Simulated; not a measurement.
# Te_N in AlN (F-43m), charge 0

Wanted: the geometry of Te_N at charge 0 in AlN (F-43m), and the states that it brings. We take a cell of 54 host atoms with 1 N taken out and 1 Te put in.

Program: an electronic-structure code. Level of theory: plane-wave PAW DFT, r2SCAN; relaxation and single points of a defect supercell. Results are calculated unless marked as measured.

## Step 1: Set-up

The cell holds 54 atoms: 27 Al, 26 N and 1 Te. Cell: a = 9.269 Å, b = 9.269 Å, c = 9.269 Å, α = 60.0°, β = 60.0°, γ = 60.0°. It derives from AlN (space group F-43m). Nearest the centre at fractional (0.417, 0.417, 0.417): Te28 at 0.00 Å, Al29 at 1.89 Å, Al45 at 1.89 Å, Al33 at 1.89 Å, Al27 at 1.89 Å, N30 at 3.09 Å, N24 at 3.09 Å, N12 at 3.09 Å.

Coordinates:

```xyz
54
Lattice="0.0000 6.5542 6.5542 6.5542 0.0000 6.5542 6.5542 6.5542 0.0000" Properties=species:S:1:pos:R:3 pbc="T T T"
Al    0.0000    0.0000    0.0000
N     1.0924    1.0924    1.0924
Al    2.1847    2.1847    0.0000
N     3.2771    3.2771    1.0924
Al    4.3695    4.3695    0.0000
N     5.4618    5.4618    1.0924
Al    2.1847    0.0000    2.1847
N     3.2771    1.0924    3.2771
Al    4.3695    2.1847    2.1847
N     5.4618    3.2771    3.2771
Al    6.5542    4.3695    2.1847
N     7.6466    5.4618    3.2771
Al    4.3695    0.0000    4.3695
N     5.4618    1.0924    5.4618
Al    6.5542    2.1847    4.3695
N     7.6466    3.2771    5.4618
Al    8.7389    4.3695    4.3695
N     9.8313    5.4618    5.4618
Al    0.0000    2.1847    2.1847
N     1.0924    3.2771    3.2771
Al    2.1847    4.3695    2.1847
N     3.2771    5.4618    3.2771
Al    4.3695    6.5542    2.1847
N     5.4618    7.6466    3.2771
Al    2.1847    2.1847    4.3695
N     3.2771    3.2771    5.4618
Al    4.3695    4.3695    4.3695
Te    5.4618    5.4618    5.4618
Al    6.5542    6.5542    4.3695
N     7.6466    7.6466    5.4618
Al    4.3695    2.1847    6.5542
N     5.4618    3.2771    7.6466
Al    6.5542    4.3695    6.5542
N     7.6466    5.4618    7.6466
Al    8.7389    6.5542    6.5542
N     9.8313    7.6466    7.6466
Al    0.0000    4.3695    4.3695
N     1.0924    5.4618    5.4618
Al    2.1847    6.5542    4.3695
N     3.2771    7.6466    5.4618
Al    4.3695    8.7389    4.3695
N     5.4618    9.8313    5.4618
Al    2.1847    4.3695    6.5542
N     3.2771    5.4618    7.6466
Al    4.3695    6.5542    6.5542
N     5.4618    7.6466    7.6466
Al    6.5542    8.7389    6.5542
N     7.6466    9.8313    7.6466
Al    4.3695    4.3695    8.7389
N     5.4618    5.4618    9.8313
Al    6.5542    6.5542    8.7389
N     7.6466    7.6466    9.8313
Al    8.7389    8.7389    8.7389
N     9.8313    9.8313    9.8313
```

Known beforehand: the electronic dielectric constant, 4.64, and the static one, 8.51, computed on the host (DFPT, PBEsol, on the r2SCAN cell), and a cell off the functional's own equilibrium shifts the ionic part.

The cell's shortest repeat is 9.3 Å.

The run is spin-polarised, with the moment locked to 1 μB.

## Step 2: Relaxing the atoms, r2SCAN

Each atom starts 0.05 Å or so off its site in a random direction: a symmetric start keeps its symmetry, and would miss off-centre moves and Jahn–Teller distortions. Forces are taken at one point at (¼, ¼, ¼). The electron count is odd, so at least one spin is unpaired; this run locks the moment at 1 μB.

Input file q0_M1.relax/input.yaml:

```yaml
crystal:
  lattice:
    - [0.0, 2.18472995, 2.18472995]
    - [2.18472995, 0.0, 2.18472995]
    - [2.18472995, 2.18472995, 0.0]
  atoms:
    - { symbol: Al, position: [0.0, 0.0, 0.0] }
    - { symbol: "N", position: [0.25, 0.25, 0.25] }
  supercell: [3, 3, 3]
  defects: [{ substitution: { at: 27, symbol: Te } }]
basis:
  ecutwfc: 500
  xc_grid: 2
hamiltonian:
  xc: r2scan
  pseudopotentials: { kind: paw, paw: { folder: soft_1 } }
kpoints:
  mp_grid: { grid: [1, 1, 1], shift: [0.25, 0.25, 0.25] }
magnetization:
  spin_polarized: true
  initial_magnetization: 1
  spin_locking: { lock_magnetization: hard }
scf:
  occupations: { method: fixed }
  max_iter: 100
output:
  forces: true
  charged_corrections: { epsilon: 4.64, static_epsilon: 8.51 }
relax:
  f_tol: 0.02
  max_steps: 80
  random_displacement: { amplitude: 0.05, seed: 6509 }
checkpoint:
  write: "../q0_M1.relax.run"
  compress: false
  write_wavefunctions: true
  write_every: 100000
```

Started as:

```console
$ dft run input.yaml --threads 4 --pin off --max-ram 7536MiB --backend cpu --events-out ev --progress --plain --runs-dir out
```

Numbers of over 12 decimals in the logs are rounded to 6 here.

Log:

```text
[... repeated set-up lines and file paths are left out, and long positions are rounded to six places ...]
Warning: This run holds its total moment fixed (magnetization.spin_locking.lock_magnetization: hard) and mixes its density by anderson or broyden (scf.mixing.algorithm, typed or taken by auto). [...]
Engine: dft, x86_64-unknown-linux-gnu
Pseudopotentials: kind: paw
Pseudopotential: Al, paw, valence charge 3, recommended cutoff 500 eV (meta_gga), soft_1/Al.paw
Pseudopotential: N, paw, valence charge 5, recommended cutoff 500 eV (meta_gga), soft_1/N.paw
Pseudopotential: Te, paw, valence charge 16, recommended cutoff 500 eV (meta_gga), soft_1/Te.paw
Functional definition: r2SCAN
  parameter k0 = 0.174
  parameter k1 = 0.065
  parameter a1 = 4.9479
  exchange = r2scan_x(k0 = k0, k1 = k1, a1 = a1)
  correlation = r2scan_c
Crystal: 54 atoms, lattice volume = 563.102 Å³
Basis set: ecut = 500 eV, 14331 PW (Γ), exchange–correlation on 144×144×144 points (8 copies of the dense FFT grid, shifted against one another)
Bands: 168, of which v1, the nominal top of the filled ones, is band 114 counted from 1 (113 counted from 0)
Symmetry: 1 space group operations
k-points: 1
Non-local potential: Al, projectors of the file, l = 0: 2, l = 1: 2, l = 2: 1
Non-local potential: N, projectors of the file, l = 0: 2, l = 1: 2, l = 2: 1
Non-local potential: Te, projectors of the file, l = 0: 2, l = 1: 2, l = 2: 2, l = 3: 1
PAW form: soft (Blöchl's): semilocal exchange-correlation on the pseudo side does not see the compensation charge
PAW frozen core: Al, regenerated for the run's functional (the file was generated under x = pbe(κ = 0.804, μ = 0.219515), c = pbe(β = 0.066725))
PAW frozen core: N, regenerated for the run's functional (the file was generated under x = pbe(κ = 0.804, μ = 0.219515), c = pbe(β = 0.066725))
PAW frozen core: Te, regenerated for the run's functional (the file was generated under x = pbe(κ = 0.804, μ = 0.219515), c = pbe(β = 0.066725))
PAW one-centre angular grid: Al, 302 points (default); XC on 160 Gauss nodes
PAW one-centre angular grid: N, 302 points (default); XC on 160 Gauss nodes
PAW one-centre angular grid: Te, 590 points (default); XC on 160 Gauss nodes
Initial density: superposition of atomic densities (chi_scale 0.1, normalization cell, long waves kept (reshape's long-wave potential 0.31 eV rms))
Starting moments: Σ|m| = 1 μB on 54 of 54 sites
Initial wavefunctions: pseudopotential atomic-orbital guess
Functional: x = r2scan, c = r2scan; τ floored in thin density (d = 2e-4 eV/Å³)
SCF iter   1: F=—  HF=-31671.916330 eV  |F-HF|=—  |Δ(HF+E_count)|=         —  Δρ=6.66e-2 (↑6.56e-2 ↓6.66e-2)  dr2=1.22e2  dr2_τ=3.56e0  dr2_m=4.22e-2  M=1.000 μB ∫|m|=1.003 μB  β_m=1.20  ethr=3.10e-3  ⟨swp⟩=6.0  Hψ=1156  notcnv=0  defer=104
preconditioner: auto → Resta (q_TF=auto, 2.345 Å⁻¹)  ε∞=3.3  [insulator: Δε(μ)=0.105 eV  Ē_g=15.251 eV  n_scr=112 (ndim 8)  ℏωp=23.1 eV  f_vac=0.000  ε∞_Penn≈3.3]
spin=Collinear: Resta preconditioning applied to the charge; magnetization (m = ρ↑ − ρ↓) channel mixes plain (no charge-response kernel on spin).
SCF iter   2: F=—  HF=-31649.120039 eV  |F-HF|=—  |Δ(HF+E_count)|=    2.28e1  Δρ=3.48e-2 (↑3.48e-2 ↓3.48e-2)  dr2=3.39e1  dr2_τ=2.72e-1  dr2_m=1.27e-3  M=1.000 μB ∫|m|=1.113 μB  β_m=1.20  ethr=3.10e-3  ⟨swp⟩=3.0  Hψ=583  notcnv=0  defer=105  κ⁻¹=1.0e0(r=1)
SCF iter   3: F=—  HF=-31645.347955 eV  |F-HF|=—  |Δ(HF+E_count)|=    3.77e0  Δρ=1.77e-2 (↑1.77e-2 ↓1.77e-2)  dr2=4.69e0  dr2_τ=4.57e-2  dr2_m=5.88e-4  M=1.000 μB ∫|m|=1.168 μB  β_m=1.20  ethr=3.10e-3  ⟨swp⟩=3.0  Hψ=521  notcnv=0  defer=104  κ⁻¹=6.2e-2(r=2)
SCF iter   4: F=—  HF=-31645.751989 eV  |F-HF|=—  |Δ(HF+E_count)|=   4.04e-1  Δρ=1.15e-2 (↑1.15e-2 ↓1.15e-2)  dr2=1.57e0  dr2_τ=2.17e-2  dr2_m=1.61e-4  M=1.000 μB ∫|m|=1.161 μB  β_m=1.20  ethr=2.06e-3  ⟨swp⟩=2.0  Hψ=303  notcnv=0  defer=104  κ⁻¹=7.3e-3(r=3)
SCF iter   5: F=—  HF=-31645.877798 eV  |F-HF|=—  |Δ(HF+E_count)|=   1.26e-1  Δρ=1.47e-3 (↑1.47e-3 ↓1.45e-3)  dr2=4.57e-2  dr2_τ=6.88e-4  dr2_m=1.04e-4  M=1.000 μB ∫|m|=1.144 μB  β_m=1.20  ethr=6.93e-4  ⟨swp⟩=3.5  Hψ=439  notcnv=0  defer=105  κ⁻¹=6.8e-5(r=4)
SCF iter   6: F=—  HF=-31645.876205 eV  |F-HF|=—  |Δ(HF+E_count)|=   1.59e-3  Δρ=7.36e-4 (↑7.32e-4 ↓7.36e-4)  dr2=1.08e-2  dr2_τ=1.42e-4  dr2_m=9.04e-5  M=1.000 μB ∫|m|=1.146 μB  β_m=1.20  ethr=2.01e-5  ⟨swp⟩=3.0  Hψ=587  notcnv=0  defer=105  κ⁻¹=5.7e-5(r=5)
SCF iter   7: F=—  HF=-31645.879417 eV  |F-HF|=—  |Δ(HF+E_count)|=   3.21e-3  Δρ=3.14e-4 (↑3.14e-4 ↓3.04e-4)  dr2=1.64e-3  dr2_τ=1.63e-5  dr2_m=5.39e-6  M=1.000 μB ∫|m|=1.145 μB  β_m=1.20  ethr=4.77e-6  ⟨swp⟩=3.0  Hψ=437  notcnv=0  defer=105  κ⁻¹=5.6e-6(r=6)
SCF iter   8: F=—  HF=-31645.879296 eV  |F-HF|=—  |Δ(HF+E_count)|=   1.22e-4  Δρ=1.85e-4 (↑1.74e-4 ↓1.85e-4)  dr2=5.23e-4  dr2_τ=5.14e-6  dr2_m=5.64e-6  M=1.000 μB ∫|m|=1.144 μB  β_m=1.20  ethr=7.22e-7  ⟨swp⟩=2.0  Hψ=469  notcnv=0  defer=105  κ⁻¹=3.4e-6(r=7)
SCF iter   9: F=—  HF=-31645.879476 eV  |F-HF|=—  |Δ(HF+E_count)|=   1.80e-4  Δρ=5.23e-5 (↑5.02e-5 ↓5.23e-5)  dr2=5.88e-5  dr2_τ=7.81e-7  dr2_m=1.86e-6  M=1.000 μB ∫|m|=1.143 μB  β_m=1.20  ethr=2.31e-7  ⟨swp⟩=2.0  Hψ=469  notcnv=0  defer=105  κ⁻¹=6.6e-7(r=8)
SCF iter  10: F=—  HF=-31645.879493 eV  |F-HF|=—  |Δ(HF+E_count)|=   1.76e-5  Δρ=4.79e-5 (↑4.79e-5 ↓2.92e-5)  dr2=4.33e-5  dr2_τ=2.92e-7  dr2_m=1.38e-6  M=1.000 μB ∫|m|=1.143 μB  β_m=1.20  ethr=4.41e-9  ⟨swp⟩=5.0  Hψ=1096  notcnv=0  κ⁻¹=3.7e-7(r=8)
SCF iter  11: F=—  HF=-31645.879496 eV  |F-HF|=—  |Δ(HF+E_count)|=   2.44e-6  Δρ=4.46e-5 (↑4.46e-5 ↓2.72e-5)  dr2=4.25e-5  dr2_τ=1.59e-7  dr2_m=9.57e-7  M=1.000 μB ∫|m|=1.143 μB  β_m=1.20  ethr=1.91e-8  ⟨swp⟩=2.0  Hψ=350  notcnv=0  defer=105  κ⁻¹=1.1e-7(r=8)
SCF iter  12: F=—  HF=-31645.879495 eV  |F-HF|=—  |Δ(HF+E_count)|=   1.99e-7  Δρ=3.28e-5 (↑3.28e-5 ↓2.38e-5)  dr2=2.59e-5  dr2_τ=8.45e-8  dr2_m=2.86e-7  M=1.000 μB ∫|m|=1.142 μB  β_m=1.20  ethr=1.87e-8  ⟨swp⟩=2.5  Hψ=436  notcnv=0  defer=105  κ⁻¹=1.3e-7(r=8)
SCF iter  13: F=—  HF=-31645.879493 eV  |F-HF|=—  |Δ(HF+E_count)|=   2.55e-6  Δρ=1.36e-5 (↑1.36e-5 ↓8.37e-6)  dr2=2.34e-6  dr2_τ=1.52e-8  dr2_m=3.04e-7  M=1.000 μB ∫|m|=1.142 μB  β_m=1.20  ethr=4.41e-9  ⟨swp⟩=2.5  Hψ=1197  notcnv=0  κ⁻¹=3.9e-6(r=8)
SCF iter  14: F=—  HF=-31645.879494 eV  |F-HF|=—  |Δ(HF+E_count)|=   1.46e-6  Δρ=8.84e-6 (↑8.84e-6 ↓5.52e-6)  dr2=9.61e-7  dr2_τ=7.61e-9  dr2_m=8.57e-8  M=1.000 μB ∫|m|=1.142 μB  β_m=1.20  ethr=1.03e-9  ⟨swp⟩=4.0  Hψ=937  notcnv=0  κ⁻¹=1.4e-5(r=8)
[...]
relax step   7: F+E_penalty+E_count = -31665.12992334 eV  Δ(F+E_penalty+E_count) = -6.651e-2 eV  max|allowed force component| = 6.207e-1 eV/Å  Δτ_max = 0.0166 Å  (10 SCF iters, dr2 threshold 7.92e-6 eV, accepted)
relax step   8: F+E_penalty+E_count = -31665.24451365 eV  Δ(F+E_penalty+E_count) = -1.146e-1 eV  max|allowed force component| = 2.698e-1 eV/Å  Δτ_max = 0.0376 Å  (6 SCF iters, dr2 threshold 1.00e-4 eV, accepted)
relax step   9: F+E_penalty+E_count = -31665.25933796 eV  Δ(F+E_penalty+E_count) = -1.482e-2 eV  max|allowed force component| = 7.665e-2 eV/Å  Δτ_max = 0.0154 Å  (6 SCF iters, dr2 threshold 1.37e-5 eV, accepted)
relax step  10: F+E_penalty+E_count = -31665.26108551 eV  Δ(F+E_penalty+E_count) = -1.748e-3 eV  max|allowed force component| = 1.647e-2 eV/Å  Δτ_max = 0.0048 Å  (7 SCF iters, dr2 threshold 4.74e-7 eV, accepted)
relax step  11: F+E_penalty+E_count = -31665.26108551 eV  Δ(F+E_penalty+E_count) = -1.834e-9 eV  max|allowed force component| = 1.646e-2 eV/Å  Δτ_max = 0.0000 Å  (2 SCF iters, accepted)
SCF iter   1: F=—  HF=-31665.261415 eV  |F-HF|=—  |Δ(HF+E_count)|=         —  Δρ=4.05e-5 (↑4.05e-5 ↓4.02e-5)  dr2=3.52e-5  dr2_τ=2.88e-5  dr2_m=1.71e-7  M=1.000 μB ∫|m|=1.098 μB  β_m=1.20  ethr=2.04e-7  ⟨swp⟩=4.0  Hψ=657  notcnv=0  defer=105
SCF iter   2: F=—  HF=-31665.261180 eV  |F-HF|=—  |Δ(HF+E_count)|=   2.35e-4  Δρ=2.98e-5 (↑2.98e-5 ↓2.97e-5)  dr2=1.84e-5  dr2_τ=6.87e-8  dr2_m=7.07e-9  M=1.000 μB ∫|m|=1.098 μB  β_m=1.20  ethr=1.55e-8  ⟨swp⟩=2.0  Hψ=515  notcnv=0  defer=96  κ⁻¹=1.0e0(r=1)
SCF iter   3: F=—  HF=-31665.261177 eV  |F-HF|=—  |Δ(HF+E_count)|=   2.96e-6  Δρ=1.42e-5 (↑1.41e-5 ↓1.42e-5)  dr2=3.69e-6  dr2_τ=2.38e-8  dr2_m=4.16e-9  M=1.000 μB ∫|m|=1.098 μB  β_m=1.20  ethr=8.13e-9  ⟨swp⟩=2.0  Hψ=467  notcnv=0  defer=96  κ⁻¹=1.7e-1(r=2)
SCF iter   4: F=—  HF=-31665.261177 eV  |F-HF|=—  |Δ(HF+E_count)|=  1.82e-10  Δρ=5.51e-6 (↑5.43e-6 ↓5.51e-6)  dr2=5.06e-7  dr2_τ=3.48e-9  dr2_m=1.27e-9  M=1.000 μB ∫|m|=1.098 μB  β_m=1.20  ethr=1.62e-9  ⟨swp⟩=2.0  Hψ=467  notcnv=0  defer=96  κ⁻¹=3.7e-3(r=3)
SCF iter   5: F=—  HF=-31665.261177 eV  |F-HF|=—  |Δ(HF+E_count)|=   7.99e-8  Δρ=2.00e-6 (↑2.00e-6 ↓1.98e-6)  dr2=5.85e-8  dr2_τ=6.01e-10  dr2_m=8.80e-10  M=1.000 μB ∫|m|=1.098 μB  β_m=1.20  ethr=4.41e-11  ⟨swp⟩=2.5  Hψ=1039  notcnv=0  κ⁻¹=4.9e-4(r=4)
SCF iter   6: F=-31665.261177 eV  HF=-31665.261177 eV  |F-HF|=3.89e-9  |Δ(HF+E_count)|=   1.61e-8  Δρ=8.12e-7 (↑7.86e-7 ↓8.12e-7)  dr2=8.68e-9  dr2_τ=1.00e-10  dr2_m=1.94e-10  M=1.000 μB ∫|m|=1.098 μB  ethr=2.58e-11  ⟨swp⟩=3.5  Hψ=799  notcnv=0
SCF 12 converged in 6 iterations: F = -31665.261177 eV  dr2 = 8.68e-9
relax step  12: F+E_penalty+E_count = -31665.26117671 eV  Δ(F+E_penalty+E_count) = -9.120e-5 eV  max|allowed force component| = 5.068e-3 eV/Å  Δτ_max = 0.0011 Å  (6 SCF iters, accepted)
NSCF: frozen V_eff on 1 k-points
the band table was solved once a step of the walk had ended and its energy, with any forces and stress, was formed, with the checks that follow a solve (1921 applications of the Hamiltonian). They found nothing against the state; [...]
iter 1 solved again at ethr=3.83e-12 eV; its pass at ethr=3.10e-3 eV (dr2=8.69e-9 eV) is discarded
SCF iter   1: F=—  HF=-31665.261177 eV  |F-HF|=—  |Δ(HF+E_count)|=         —  Δρ=8.12e-7 (↑7.86e-7 ↓8.12e-7)  dr2=8.68e-9  dr2_τ=9.99e-11  dr2_m=1.94e-10  M=1.000 μB ∫|m|=1.098 μB  β_m=1.20  ethr=3.83e-12  ⟨swp⟩=1.0  Hψ=940  notcnv=0
SCF iter   2: F=-31665.261177 eV  HF=-31665.261177 eV  |F-HF|=2.64e-9  |Δ(HF+E_count)|=   2.48e-9  Δρ=5.64e-7 (↑5.64e-7 ↓5.62e-7)  dr2=4.48e-9  dr2_τ=4.59e-11  dr2_m=5.31e-12  M=1.000 μB ∫|m|=1.098 μB  ethr=3.82e-12  ⟨swp⟩=2.0  Hψ=571  notcnv=0
SCF 13 converged in 2 iterations: F = -31665.261177 eV  dr2 = 4.48e-9
NSCF: frozen V_eff on 1 k-points
the band table was solved once a step of the walk had ended and its energy, with any forces and stress, was formed, with the checks that follow a solve (1300 applications of the Hamiltonian). They found nothing against the state; [...]
SCF converged after 2 iterations
Stability not checked: this state was not tested for a lower state beside it, because the mixer in use, unlike msr1, does not test its closes by its own steps (another_mixer; see scf.mixing.algorithm and scf.lower_state_search)
Magnetization: 1.0000 μB (114.0000 up, 113.0000 down)
Absolute magnetization: 1.1032 μB (∫|ρ↑−ρ↓|, with the PAW one-centre terms)
Spin contamination: 0.0040 ħ² per cell (⟨S²⟩ above its minimum at these occupations)
Per-site moments (μB) at R_I (Å): [(0.00120925, 0.775111), (0.032242, 0.767075), (0.00188916, 0.754785), [... 51 left out ...]
Free energy (F): -31665.261177 eV
Harris-Foulkes:  -31665.261177 eV  (|F-HF|=2.64e-9)
Internal energy: -31665.261177 eV  (E = F + TS)
E sigma→0 (E₀):  -31665.261177 eV
Fermi energy:    10.470777 (↑ 10.470777, ↓ 8.369199) eV
--- Per-component energies (eV) ---
  E_band       = 166.489889
  E_kinetic    = 4350.138113
  E_local      = -7172.834879  (includes V_loc(G=0)·N_el)
  E_nonlocal   = 1220.409067
  E_hartree    = 2944.796661
  E_xc         = -2666.033250
  E_vxc        = -3223.323213  (∫ρ·V_xc dr)
  E_paw        = -20911.938495  (= ΣΔE_a)
  E_vpaw       = -1068.950141  (= ΣTr[D̂ρ^β])
  E_aug_tail   = -0.000128  (compensation charges beyond the density's cutoff)
  E_vtau       = 171.457769  (kinetic-family band-sum trace: ∫τ·v_τ [+ j·A + Jᵃ·Aᵃ] dr)
  E_ewald      = -9427.691536
  E_core_change = -2.106730  (= ΣΔE_core)
  E_smearing   = -0.000000  (= −TS)
  E_closure    = 0.000000  (closes the sum)
  Σ components = -31665.261177   (vs F -31665.261177, Δ=0.00e0)
--- Forces (eV/Å), atoms counted from 1 ---
  atom   1  Al     0.00008392     0.00012593    -0.00023800
  atom   2  N      0.00155652     0.00152294    -0.00115480
  [... 9 atoms left out ...]
  atom  12  N     -0.00067209     0.00055603    -0.00015096
  [... 3 atoms left out ...]
  atom  16  N      0.00070333     0.00073520    -0.00026935
  [... 10 atoms left out ...]
  atom  27  Al    -0.00133649    -0.00164494     0.00402990
  atom  28  Te     0.00177986     0.00185576     0.00116064
  atom  29  Al    -0.00321119    -0.00297233     0.00043453
  atom  30  N      0.00148604     0.00133098    -0.00130665
  [... 2 atoms left out ...]
  atom  33  Al    -0.00479463    -0.00462605     0.00094714
  atom  34  N      0.00180010     0.00044555     0.00174944
  [... 10 atoms left out ...]
  atom  45  Al    -0.00472436    -0.00497978     0.00096416
  atom  46  N      0.00057962     0.00191401     0.00160918
  [... 8 atoms left out ...]
  max |Σ_I F_I| component: 4.80e-3 eV/Å
--- Band table (eV) ---
  k-point 0 ↑: bands = ["-27.6708", "-27.6642", "-27.6483", "-27.6184", [... 160 left out ...] "18.8653", "18.9065", "18.9861", "19.2051"]
  k-point 0 ↓: bands = ["-27.6709", "-27.6643", "-27.6484", "-27.6185", [... 160 left out ...] "18.9039", "19.0014", "19.0749", "19.2835"]
--- Relaxed structure (12 steps of the walk, 12 accepted, 0 SCFs on fresh bases) ---
  F+E_penalty+E_count = -31665.26117671 eV   max|allowed force component| = 5.068e-3 eV/Å
  atoms:
    - { symbol: Al, position: [-0.000603, -0.001217, 0.001251] }
    - { symbol: N, position: [0.079326, 0.078690, 0.089629] }
    [... 9 atoms left out ...]
    - { symbol: N, position: [0.072077, 0.421351, 0.752639] }
    [... 3 atoms left out ...]
    - { symbol: N, position: [0.076858, 0.756265, 0.416929] }
    [... 10 atoms left out ...]
    - { symbol: Al, position: [0.315641, 0.315017, 0.311393] }
    - { symbol: Te, position: [0.413913, 0.413284, 0.425218] }
    - { symbol: Al, position: [0.309026, 0.308402, 0.740207] }
    - { symbol: N, position: [0.421586, 0.420953, 0.752370] }
    [... 2 atoms left out ...]
    - { symbol: Al, position: [0.315968, 0.723028, 0.311891] }
    - { symbol: N, position: [0.417293, 0.756164, 0.417307] }
    [... 10 atoms left out ...]
    - { symbol: Al, position: [0.723659, 0.315344, 0.311890] }
    - { symbol: N, position: [0.756803, 0.416666, 0.417301] }
    [... 8 atoms left out ...]
```

Wall time 4.8 min (4 threads of Intel Xeon Platinum 8259CL at 2.50GHz (Skylake/Cascade Lake), shared host); peak memory 1.9 GiB.

Step by step:

```tsv
step	energy less that of the first step (eV)	largest force component (eV/Å)
1	0.0000	15.6031
2	-12.7155	6.8043
3	-18.0148	2.9317
4	-18.9698	0.9410
5	-19.1662	0.2749
6	-19.1839	0.3047
7	-19.2504	0.6207
8	-19.3650	0.2698
9	-19.3798	0.0767
10	-19.3816	0.0165
11	-19.3816	0.0165
12	-19.3817	0.0051
```

The atoms that moved most (Å, from the sites as typed, ahead of the random displacement, the mean shift of all atoms taken out):

```tsv
atom	dx	dy	dz	length
Al29	0.320	0.320	-0.321	0.554
Al27	-0.263	-0.263	-0.234	0.439
Al45	-0.257	0.230	0.257	0.431
Al33	0.230	-0.257	0.257	0.431
N26	-0.070	-0.070	-0.004	0.100
N44	-0.066	0.006	0.069	0.096
N32	0.006	-0.066	0.069	0.096
N30	0.045	0.045	0.062	0.089
```

The largest force component ends at 0.0051 eV/Å, within the tolerance of 0.02 eV/Å. The energy fell by 19.38 eV, counted from the randomly displaced start.

Neighbours of Te28 at the end:

```tsv
atom	distance (Å)
Al33	2.346
Al45	2.346
Al27	2.350
Al29	2.384
N24	3.103
N12	3.103
N30	3.105
N22	3.147
N10	3.147
N16	3.152
N40	3.152
N34	3.158
N46	3.158
```

(Continued in part 2 of 2.)

[Logs are printed without paths, hosts, clocks, repeated set-up lines and the standing remarks that a program may print on its own settings, such as how far it seeks lower states.]

[Hosts, paths, dates, database ids (printed as entryN), source tags and the programs' standing remarks are cut or masked in the printed files.]

[A defect's name tells the site on which it was built; relaxed atoms can leave that site.]

[For some hosts the program warned that the k-mesh of the response run may be too coarse for force constants and the static dielectric constant; such warnings are not shown here.]
